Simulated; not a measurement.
# CdS (P6_3mc): S_i (6-fold void), q = −1

Wanted: the geometry of S_i (6-fold void) at charge −1 in CdS (P6_3mc), and the states that it brings. We take a cell of 72 host atoms with 1 S put in.

Method: plane-wave PAW DFT, r2SCAN; relaxation and single points of a defect supercell at fixed charge in a uniform background.

### 1. Set-up

The cell holds 73 atoms: 36 Cd and 37 S. Its edges and angles: a = 12.492 Å, b = 12.492 Å, c = 13.535 Å, α = 90.0°, β = 90.0°, γ = 120.0°. It derives from CdS (space group P6_3mc). Nearest the centre at fractional (0.667, 0.667, 0.094): S73 at 0.00 Å, Cd66 at 2.72 Å, S68 at 2.72 Å, S60 at 2.72 Å, Cd58 at 2.72 Å, S36 at 2.72 Å, Cd34 at 2.72 Å, Cd65 at 3.20 Å. The cell carries charge −1.

Screening for the image-charge correction: ε∞ = (6.29, 6.29, 6.38), ε0 = (9.82, 9.82, 10.49), computed on the host (DFPT, PBEsol, on the r2SCAN cell), and a cell off the functional's own equilibrium shifts the ionic part.

The cell's shortest repeat is 12.5 Å.

The run is spin-polarised, with the moment locked to 1 μB.

### 2. Geometry, r2SCAN

Random displacements of about 0.05 Å break the site symmetry at the start, so that the relaxation can reach a distorted minimum if there is one. Forces are taken at one point at (¼, ¼, ¼). The cell holds 1 electron more than the neutral one, with a uniform background that keeps it neutral on the whole. The electron count is odd, so at least one spin is unpaired; this run locks the moment at 1 μB.

Input file qm1_M1.relax/input.yaml:

```yaml
crystal:
  lattice:
    - [12.49167632, -9.0e-08, 0.0]
    - [-6.24583809, 10.81810907, 0.0]
    - [0.0, 0.0, 13.53501317]
  atoms:
    - { symbol: Cd, position: [0.22222222, 0.11111111, 0.25005262] }
    - { symbol: Cd, position: [0.11111111, 0.22222222, 5.262e-05] }
    - { symbol: S, position: [0.22222222, 0.11111111, 0.43844738] }
    - { symbol: S, position: [0.11111111, 0.22222222, 0.18844738] }
    - { symbol: Cd, position: [0.22222222, 0.11111111, 0.75005262] }
    - { symbol: Cd, position: [0.11111111, 0.22222222, 0.50005262] }
    - { symbol: S, position: [0.22222222, 0.11111111, 0.93844738] }
    - { symbol: S, position: [0.11111111, 0.22222222, 0.68844738] }
    - { symbol: Cd, position: [0.22222222, 0.44444444, 0.25005262] }
    - { symbol: Cd, position: [0.11111111, 0.55555556, 5.262e-05] }
    - { symbol: S, position: [0.22222222, 0.44444444, 0.43844738] }
    - { symbol: S, position: [0.11111111, 0.55555556, 0.18844738] }
    - { symbol: Cd, position: [0.22222222, 0.44444444, 0.75005262] }
    - { symbol: Cd, position: [0.11111111, 0.55555556, 0.50005262] }
    - { symbol: S, position: [0.22222222, 0.44444444, 0.93844738] }
    - { symbol: S, position: [0.11111111, 0.55555556, 0.68844738] }
    - { symbol: Cd, position: [0.22222222, 0.77777778, 0.25005262] }
    - { symbol: Cd, position: [0.11111111, 0.88888889, 5.262e-05] }
    - { symbol: S, position: [0.22222222, 0.77777778, 0.43844738] }
    - { symbol: S, position: [0.11111111, 0.88888889, 0.18844738] }
    - { symbol: Cd, position: [0.22222222, 0.77777778, 0.75005262] }
    - { symbol: Cd, position: [0.11111111, 0.88888889, 0.50005262] }
    - { symbol: S, position: [0.22222222, 0.77777778, 0.93844738] }
    - { symbol: S, position: [0.11111111, 0.88888889, 0.68844738] }
    - { symbol: Cd, position: [0.55555556, 0.11111111, 0.25005262] }
    - { symbol: Cd, position: [0.44444444, 0.22222222, 5.262e-05] }
    - { symbol: S, position: [0.55555556, 0.11111111, 0.43844738] }
    - { symbol: S, position: [0.44444444, 0.22222222, 0.18844738] }
    - { symbol: Cd, position: [0.55555556, 0.11111111, 0.75005262] }
    - { symbol: Cd, position: [0.44444444, 0.22222222, 0.50005262] }
    - { symbol: S, position: [0.55555556, 0.11111111, 0.93844738] }
    - { symbol: S, position: [0.44444444, 0.22222222, 0.68844738] }
    - { symbol: Cd, position: [0.55555556, 0.44444444, 0.25005262] }
    - { symbol: Cd, position: [0.44444444, 0.55555556, 5.262e-05] }
    - { symbol: S, position: [0.55555556, 0.44444444, 0.43844738] }
    - { symbol: S, position: [0.44444444, 0.55555556, 0.18844738] }
    - { symbol: Cd, position: [0.55555556, 0.44444444, 0.75005262] }
    - { symbol: Cd, position: [0.44444444, 0.55555556, 0.50005262] }
    - { symbol: S, position: [0.55555556, 0.44444444, 0.93844738] }
    - { symbol: S, position: [0.44444444, 0.55555556, 0.68844738] }
    - { symbol: Cd, position: [0.55555556, 0.77777778, 0.25005262] }
    - { symbol: Cd, position: [0.44444444, 0.88888889, 5.262e-05] }
    - { symbol: S, position: [0.55555556, 0.77777778, 0.43844738] }
    - { symbol: S, position: [0.44444444, 0.88888889, 0.18844738] }
    - { symbol: Cd, position: [0.55555556, 0.77777778, 0.75005262] }
    - { symbol: Cd, position: [0.44444444, 0.88888889, 0.50005262] }
    - { symbol: S, position: [0.55555556, 0.77777778, 0.93844738] }
    - { symbol: S, position: [0.44444444, 0.88888889, 0.68844738] }
    - { symbol: Cd, position: [0.88888889, 0.11111111, 0.25005262] }
    - { symbol: Cd, position: [0.77777778, 0.22222222, 5.262e-05] }
    - { symbol: S, position: [0.88888889, 0.11111111, 0.43844738] }
    - { symbol: S, position: [0.77777778, 0.22222222, 0.18844738] }
    - { symbol: Cd, position: [0.88888889, 0.11111111, 0.75005262] }
    - { symbol: Cd, position: [0.77777778, 0.22222222, 0.50005262] }
    - { symbol: S, position: [0.88888889, 0.11111111, 0.93844738] }
    - { symbol: S, position: [0.77777778, 0.22222222, 0.68844738] }
    - { symbol: Cd, position: [0.88888889, 0.44444444, 0.25005262] }
    - { symbol: Cd, position: [0.77777778, 0.55555556, 5.262e-05] }
    - { symbol: S, position: [0.88888889, 0.44444444, 0.43844738] }
    - { symbol: S, position: [0.77777778, 0.55555556, 0.18844738] }
    - { symbol: Cd, position: [0.88888889, 0.44444444, 0.75005262] }
    - { symbol: Cd, position: [0.77777778, 0.55555556, 0.50005262] }
    - { symbol: S, position: [0.88888889, 0.44444444, 0.93844738] }
    - { symbol: S, position: [0.77777778, 0.55555556, 0.68844738] }
    - { symbol: Cd, position: [0.88888889, 0.77777778, 0.25005262] }
    - { symbol: Cd, position: [0.77777778, 0.88888889, 5.262e-05] }
    - { symbol: S, position: [0.88888889, 0.77777778, 0.43844738] }
    - { symbol: S, position: [0.77777778, 0.88888889, 0.18844738] }
    - { symbol: Cd, position: [0.88888889, 0.77777778, 0.75005262] }
    - { symbol: Cd, position: [0.77777778, 0.88888889, 0.50005262] }
    - { symbol: S, position: [0.88888889, 0.77777778, 0.93844738] }
    - { symbol: S, position: [0.77777778, 0.88888889, 0.68844738] }
    - { symbol: S, position: [0.666667, 0.666667, 0.09425] }
  host:
    repeats: [3, 3, 2]
    atoms:
      - { symbol: Cd, position: [0.66666667, 0.33333333, 0.50010523] }
      - { symbol: Cd, position: [0.33333333, 0.66666667, 0.00010523] }
      - { symbol: S, position: [0.66666667, 0.33333333, 0.87689477] }
      - { symbol: S, position: [0.33333333, 0.66666667, 0.37689477] }
total_charge: -1
basis:
  ecutwfc: 500
  xc_grid: 2
hamiltonian:
  xc: r2scan
  pseudopotentials: { kind: paw, paw: { folder: soft_1 } }
kpoints:
  mp_grid: { grid: [1, 1, 1], shift: [0.25, 0.25, 0.25] }
magnetization:
  spin_polarized: true
  initial_magnetization: 1
  spin_locking: { lock_magnetization: hard }
scf:
  occupations: { method: fixed }
  max_iter: 100
output:
  forces: true
  charged_corrections:
    epsilon: [6.29, 6.29, 6.38]
    static_epsilon: [9.82, 9.82, 10.49]
    defect_position: [0.666667, 0.666667, 0.09425]
relax:
  f_tol: 0.02
  max_steps: 80
  random_displacement: { amplitude: 0.05, seed: 8271 }
checkpoint:
  write: "../qm1_M1.relax.run"
  compress: false
  write_wavefunctions: true
  write_every: 100000
```

The run is started by

```
> dft run input.yaml --threads 5 --pin off --max-ram 37683MiB --backend cuda --events-out ev --progress --plain --runs-dir out
```

Numbers of over 12 decimals in the logs are rounded to 6 here.

The program printed:

```text
[... repeated set-up lines and file paths are left out, and long positions are rounded to six places ...]
Warning: This run holds its total moment fixed (magnetization.spin_locking.lock_magnetization: hard) and mixes its density by anderson or broyden (scf.mixing.algorithm, typed or taken by auto). [...]
Engine: dft, x86_64-unknown-linux-gnu
Pseudopotentials: kind: paw
Pseudopotential: Cd, paw, valence charge 20, recommended cutoff 500 eV (meta_gga), soft_1/Cd.paw
Pseudopotential: S, paw, valence charge 6, recommended cutoff 500 eV (meta_gga), soft_1/S.paw
Functional definition: r2SCAN
  parameter k0 = 0.174
  parameter k1 = 0.065
  parameter a1 = 4.9479
  exchange = r2scan_x(k0 = k0, k1 = k1, a1 = a1)
  correlation = r2scan_c
device memory: the entry about to start is reckoned to put 13.9 GiB on a device that reports 61.9 GiB free
GPU FFT provider: cuFFT
GPU libraries: cuBLAS 13.8.2, cuFFT 12.4.0, cuSOLVER 12.3.4
Crystal: 73 atoms, lattice volume = 1829.072 Å³
Basis set: ecut = 500 eV, 46549 PW (Γ), exchange–correlation on 192×192×200 points (8 copies of the dense FFT grid, shifted against one another)
Bands: 567, of which v1, the nominal top of the filled ones, is band 472 counted from 1 (471 counted from 0)
Symmetry: 1 space group operations
k-points: 1
Non-local potential: Cd, projectors of the file, l = 0: 3, l = 1: 2, l = 2: 2, l = 3: 1
Non-local potential: S, projectors of the file, l = 0: 2, l = 1: 2, l = 2: 1
PAW form: soft (Blöchl's): semilocal exchange-correlation on the pseudo side does not see the compensation charge
PAW frozen core: Cd, regenerated for the run's functional (the file was generated under x = pbe(κ = 0.804, μ = 0.219515), c = pbe(β = 0.066725))
PAW frozen core: S, regenerated for the run's functional (the file was generated under x = pbe(κ = 0.804, μ = 0.219515), c = pbe(β = 0.066725))
PAW one-centre angular grid: Cd, 590 points (default); XC on 160 Gauss nodes
PAW one-centre angular grid: S, 302 points (default); XC on 160 Gauss nodes
Initial density: superposition of atomic densities (chi_scale 0.1, normalization cell, long waves kept (reshape's long-wave potential 0.17 eV rms))
Starting moments: Σ|m| = 1 μB on 73 of 73 sites
Initial wavefunctions: pseudopotential atomic-orbital guess
GPU buffer pool allocated for 921600 grid points (all kernels)
GPU transforms: local potential and band sums: pruned to the plane-wave sphere, on 96×96×100
Functional: x = r2scan, c = r2scan; τ floored in thin density (d = 2e-4 eV/Å³)
iter 1 solved again at ethr=1.34e-3 eV; its pass at ethr=3.10e-3 eV (dr2=1.27e1 eV) is discarded
SCF iter   1: F=—  HF=-331217.438336 eV  |F-HF|=—  |Δ(HF+E_count)|=         —  Δρ=1.52e-2 (↑1.45e-2 ↓1.52e-2)  dr2=1.26e1  dr2_τ=1.67e-1  dr2_m=9.53e-2  M=1.000 μB ∫|m|=1.063 μB  β_m=1.20  ethr=1.34e-3  ⟨swp⟩=1.0  Hψ=4526  notcnv=0  defer=182
preconditioner: auto → Resta (q_TF=auto, 2.443 Å⁻¹)  ε∞=4.4  [insulator: Δε(μ)=0.318 eV  Ē_g=12.115 eV  n_scr=442 (ndim 8)  ℏωp=22.2 eV  f_vac=0.077  ε∞_Penn≈4.4]
spin=Collinear: Resta preconditioning applied to the charge; magnetization (m = ρ↑ − ρ↓) channel mixes plain (no charge-response kernel on spin).
SCF iter   2: F=—  HF=-331217.921798 eV  |F-HF|=—  |Δ(HF+E_count)|=   4.83e-1  Δρ=1.04e-2 (↑1.04e-2 ↓1.04e-2)  dr2=6.36e0  dr2_τ=9.97e-2  dr2_m=3.66e-3  M=1.000 μB ∫|m|=1.171 μB  β_m=1.20  ethr=1.34e-3  ⟨swp⟩=2.5  Hψ=1577  notcnv=0  defer=186  κ⁻¹=1.0e0(r=1)
SCF iter   3: F=—  HF=-331218.449750 eV  |F-HF|=—  |Δ(HF+E_count)|=   5.28e-1  Δρ=4.27e-3 (↑4.27e-3 ↓4.18e-3)  dr2=1.03e0  dr2_τ=8.87e-3  dr2_m=4.20e-3  M=1.000 μB ∫|m|=1.249 μB  β_m=1.20  ethr=6.74e-4  ⟨swp⟩=3.0  Hψ=1768  notcnv=0  defer=187  κ⁻¹=8.3e-2(r=2)
SCF iter   4: F=—  HF=-331218.640364 eV  |F-HF|=—  |Δ(HF+E_count)|=   1.91e-1  Δρ=1.93e-3 (↑1.85e-3 ↓1.93e-3)  dr2=2.03e-1  dr2_τ=1.68e-3  dr2_m=6.83e-4  M=1.000 μB ∫|m|=1.194 μB  β_m=1.20  ethr=1.10e-4  ⟨swp⟩=2.5  Hψ=1612  notcnv=0  defer=187  κ⁻¹=1.7e-2(r=3)
SCF iter   5: F=—  HF=-331218.681723 eV  |F-HF|=—  |Δ(HF+E_count)|=   4.14e-2  Δρ=7.34e-4 (↑7.34e-4 ↓7.32e-4)  dr2=3.37e-2  dr2_τ=2.57e-4  dr2_m=6.28e-4  M=1.000 μB ∫|m|=1.174 μB  β_m=1.20  ethr=2.15e-5  ⟨swp⟩=2.5  Hψ=1612  notcnv=0  defer=187  κ⁻¹=2.6e-3(r=4)
SCF iter   6: F=—  HF=-331218.674565 eV  |F-HF|=—  |Δ(HF+E_count)|=   7.16e-3  Δρ=4.30e-4 (↑4.30e-4 ↓4.09e-4)  dr2=1.02e-2  dr2_τ=8.59e-5  dr2_m=1.53e-4  M=1.000 μB ∫|m|=1.186 μB  β_m=1.20  ethr=3.57e-6  ⟨swp⟩=2.5  Hψ=1766  notcnv=0  defer=187  κ⁻¹=1.2e-3(r=5)
SCF iter   7: F=—  HF=-331218.668816 eV  |F-HF|=—  |Δ(HF+E_count)|=   5.75e-3  Δρ=2.04e-4 (↑1.98e-4 ↓2.04e-4)  dr2=2.15e-3  dr2_τ=2.79e-5  dr2_m=3.85e-5  M=1.000 μB ∫|m|=1.188 μB  β_m=1.20  ethr=1.08e-6  ⟨swp⟩=2.0  Hψ=1611  notcnv=0  defer=187  κ⁻¹=1.6e-4(r=6)
SCF iter   8: F=—  HF=-331218.690892 eV  |F-HF|=—  |Δ(HF+E_count)|=   2.21e-2  Δρ=1.11e-4 (↑1.06e-4 ↓1.11e-4)  dr2=8.21e-4  dr2_τ=6.59e-6  dr2_m=3.99e-6  M=1.000 μB ∫|m|=1.183 μB  β_m=1.20  ethr=2.28e-7  ⟨swp⟩=2.5  Hψ=1700  notcnv=0  defer=182  κ⁻¹=3.2e-5(r=7)
[...]
relax step  15: F+E_penalty+E_count = -331220.61955055 eV  Δ(F+E_penalty+E_count) = -8.933e-4 eV  max|allowed force component| = 1.901e-2 eV/Å  Δτ_max = 0.0183 Å  (10 SCF iters, accepted)
NSCF: frozen V_eff on 1 k-points
the band table was solved once a step of the walk had ended and its energy, with any forces and stress, was formed, with the checks that follow a solve (5479 applications of the Hamiltonian). They found nothing against the state; [...]
iter 1 solved again at ethr=2.13e-12 eV; its pass at ethr=3.10e-3 eV (dr2=2.01e-8 eV) is discarded
SCF iter   1: F=—  HF=-331220.619550 eV  |F-HF|=—  |Δ(HF+E_count)|=         —  Δρ=6.46e-7 (↑6.39e-7 ↓6.46e-7)  dr2=2.01e-8  dr2_τ=1.90e-10  dr2_m=1.67e-10  M=1.000 μB ∫|m|=1.192 μB  β_m=1.20  ethr=2.13e-12  ⟨swp⟩=2.0  Hψ=4095  notcnv=0
SCF iter   2: F=-331220.619550 eV  HF=-331220.619550 eV  |F-HF|=7.28e-9  |Δ(HF+E_count)|=   5.94e-9  Δρ=4.81e-7 (↑4.76e-7 ↓4.81e-7)  dr2=1.26e-8  dr2_τ=1.03e-10  dr2_m=1.04e-11  M=1.000 μB ∫|m|=1.192 μB  ethr=2.13e-12  ⟨swp⟩=3.0  Hψ=2701  notcnv=0
SCF 16 converged in 2 iterations: F = -331220.619550 eV  dr2 = 1.26e-8
NSCF: frozen V_eff on 1 k-points
the band table was solved once a step of the walk had ended and its energy, with any forces and stress, was formed, with the checks that follow a solve (4038 applications of the Hamiltonian). They found nothing against the state; [...]
SCF converged after 2 iterations
Stability not checked: this state was not tested for a lower state beside it, because the mixer in use, unlike msr1, does not test its closes by its own steps (another_mixer; see scf.mixing.algorithm and scf.lower_state_search)
Magnetization: 1.0000 μB (472.0000 up, 471.0000 down)
Absolute magnetization: 1.1942 μB (∫|ρ↑−ρ↓|, with the PAW one-centre terms)
Spin contamination: 0.0062 ħ² per cell (⟨S²⟩ above its minimum at these occupations)
Per-site moments (μB) at R_I (Å): [(-0.00016971, 1.047977), (-2.3825769899781582e-5, 1.045755), (0.000490814, 1.043374), [... 70 left out ...]
Free energy (F): -331220.619550 eV
Harris-Foulkes:  -331220.619550 eV  (|F-HF|=7.28e-9)
Internal energy: -331220.619550 eV  (E = F + TS)
E sigma→0 (E₀):  -331220.619550 eV
Fermi energy:    7.329462 (↑ 7.329462, ↓ 6.887840) eV
--- Per-component energies (eV) ---
  E_band       = -19360.496474
  E_kinetic    = 19767.533695
  E_local      = -146913.885186  (includes V_loc(G=0)·N_el)
  E_nonlocal   = 5649.237187
  E_hartree    = 66891.159611
  E_xc         = -8461.355064
  E_vxc        = -11100.255819  (∫ρ·V_xc dr)
  E_paw        = -171220.385871  (= ΣΔE_a)
  E_vpaw       = -21236.475149  (= ΣTr[D̂ρ^β])
  E_aug_tail   = 0.000431  (compensation charges beyond the density's cutoff)
  E_vtau       = 691.030724  (kinetic-family band-sum trace: ∫τ·v_τ [+ j·A + Jᵃ·Aᵃ] dr)
  E_ewald      = -96908.531454
  E_core_change = -24.392899  (= ΣΔE_core)
  E_smearing   = -0.000000  (= −TS)
  E_closure    = -0.000000  (closes the sum)
  E_deformation_potential = -12.605779  (in the stress; not in F)
  Σ components = -331220.619550   (vs F -331220.619550, Δ=0.00e0)
--- Forces (eV/Å), atoms counted from 1 ---
  atom   1  Cd    -0.00100371     0.00095570     0.00130941
  atom   2  Cd    -0.00266234     0.00109974    -0.00435065
  [... 31 atoms left out ...]
  atom  34  Cd    -0.00347807    -0.00044678     0.00048597
  [... 1 atom left out ...]
  atom  36  S      0.01582126     0.00793695    -0.00957424
  [... 4 atoms left out ...]
  atom  41  Cd     0.00394438    -0.00296519    -0.00064651
  [... 16 atoms left out ...]
  atom  58  Cd    -0.00008838    -0.00007019    -0.00466863
  [... 1 atom left out ...]
  atom  60  S     -0.00800094     0.00422829    -0.00792257
  [... 4 atoms left out ...]
  atom  65  Cd    -0.00068232     0.00328557    -0.00189777
  atom  66  Cd    -0.00157038     0.00248039     0.00096210
  [... 1 atom left out ...]
  atom  68  S      0.00281362    -0.01901244    -0.01062865
  [... 2 atoms left out ...]
  atom  71  S     -0.00180041     0.00272593     0.00773349
  [... 1 atom left out ...]
  atom  73  S     -0.01058169     0.00829402     0.01106231
  max |Σ_I F_I| component: 4.29e-4 eV/Å
--- Charged-cell corrections in eV (Makov–Payne, q = -1.000 e, ε = [9.820, 9.820, 10.490]) ---
  F (periodic)     = -331220.619550  (uncorrected; the corrections below are reported, never added to it)
  E_corr1          = +0.166944  (monopole, q²α_M/2ε̄L, of the cell on which ε is isotropic)
  F Makov-Payne    = -331220.452606  (F + E_corr1; no measured alignment; for a localised charge, not one spread in a band: unchecked)
  no potential alignment in this run, which stands beside a crystal: run the host's input off dft write-host-input, and read the two finished runs by dft place-levels (neither reads a slab, a wire or a sheet, whose cell leaves a vacuum)
--- Band table (eV) ---
  k-point 0 ↑: bands = ["-97.7014", "-97.7005", "-97.6993", "-97.6992", [... 559 left out ...] "13.9777", "14.0296", "14.0627", "14.1005"]
  k-point 0 ↓: bands = ["-97.7014", "-97.7005", "-97.6993", "-97.6992", [... 559 left out ...] "13.9875", "14.0349", "14.0696", "14.1138"]
--- Relaxed structure (15 steps of the walk, 14 accepted, 0 SCFs on fresh bases) ---
  F+E_penalty+E_count = -331220.61955055 eV   max|allowed force component| = 1.901e-2 eV/Å
  atoms:
    - { symbol: Cd, position: [0.220498, 0.112957, 0.244916] }
    - { symbol: Cd, position: [0.109377, 0.224044, -0.000637] }
    [... 31 atoms left out ...]
    - { symbol: Cd, position: [0.462155, 0.555181, 0.007315] }
    [... 1 atom left out ...]
    - { symbol: S, position: [0.429015, 0.556241, 0.194250] }
    [... 4 atoms left out ...]
    - { symbol: Cd, position: [0.553420, 0.779875, 0.247544] }
    [... 16 atoms left out ...]
    - { symbol: Cd, position: [0.778415, 0.554918, -0.030200] }
    [... 1 atom left out ...]
    - { symbol: S, position: [0.788256, 0.545194, 0.271753] }
    [... 4 atoms left out ...]
    - { symbol: Cd, position: [0.881498, 0.780507, 0.247900] }
    - { symbol: Cd, position: [0.778173, 0.871211, 0.007292] }
    [... 1 atom left out ...]
    - { symbol: S, position: [0.777029, 0.904233, 0.194272] }
    [... 2 atoms left out ...]
    - { symbol: S, position: [0.898589, 0.785440, 0.916758] }
    [... 1 atom left out ...]
    - { symbol: S, position: [0.709039, 0.624294, 0.112905] }
```

It took 53 s on 1 × NVIDIA H100 80GB HBM3 with 5 threads of AMD EPYC 7R13 (Zen 3), shared host; peak memory 4.8 GiB.

Step by step:

| step | energy less that of the first step (eV) | largest force component (eV/Å) |
| --- | --- | --- |
| 1 | 0.0000 | 1.8719 |
| 2 | -1.3335 | 0.4241 |
| 3 | -1.6405 | 0.5257 |
| 4 | -1.6908 | 0.0934 |
| 5 | -1.7008 | 0.2227 |
| 6 | -1.7094 | 0.0667 |
| 7 | -1.7178 | 0.0600 |
| 8 | -1.7236 | 0.0569 |
| 9 | -1.7527 | 0.1570 |
| 10 | -1.7970 | 0.1945 |
| 11 | -1.8660 | 0.1273 |
| 12 | -1.9221 | 0.0731 |
| 13 | -1.9273 | 0.0396 |
| 14 | -1.9248 | 0.0912 |
| 15 | -1.9282 | 0.0190 |

Relaxation step 14 was tried and not accepted.

The atoms that moved most (Å, from the sites as typed, ahead of the random displacement, the mean shift of all atoms taken out):

| atom | dx | dy | dz | length |
| --- | --- | --- | --- | --- |
| S60 | 0.198 | -0.114 | 1.124 | 1.147 |
| S73 | 0.796 | -0.460 | 0.249 | 0.953 |
| Cd58 | 0.014 | -0.009 | -0.413 | 0.413 |
| Cd62 | -0.020 | 0.011 | -0.326 | 0.327 |
| S39 | -0.033 | -0.106 | -0.297 | 0.317 |
| S71 | 0.075 | 0.081 | -0.297 | 0.317 |
| Cd57 | 0.245 | -0.140 | 0.144 | 0.316 |
| Cd37 | -0.002 | -0.011 | -0.276 | 0.276 |

The largest force component ends at 0.0190 eV/Å, within the tolerance of 0.02 eV/Å. The energy fell by 1.93 eV, counted from the randomly displaced start.

Neighbours of S73 at the end:

| atom | distance (Å) |
| --- | --- |
| Cd58 | 2.450 |
| S60 | 2.749 |
| Cd33 | 2.752 |
| Cd65 | 2.754 |
| Cd34 | 3.104 |
| Cd66 | 3.105 |
| S68 | 3.346 |
| S36 | 3.346 |

(Part 1 of 2 ends here.)

[Logs are printed without paths, hosts, clocks, repeated set-up lines and the standing remarks that a program may print on its own settings, such as how far it seeks lower states.]

[Hosts, paths, dates, database ids (printed as entryN), source tags and the programs' standing remarks are cut or masked in the printed files.]

[A defect's name tells the site on which it was built; relaxed atoms can leave that site.]

[For some hosts the program warned that the k-mesh of the response run may be too coarse for force constants and the static dielectric constant; such warnings are not shown here.]
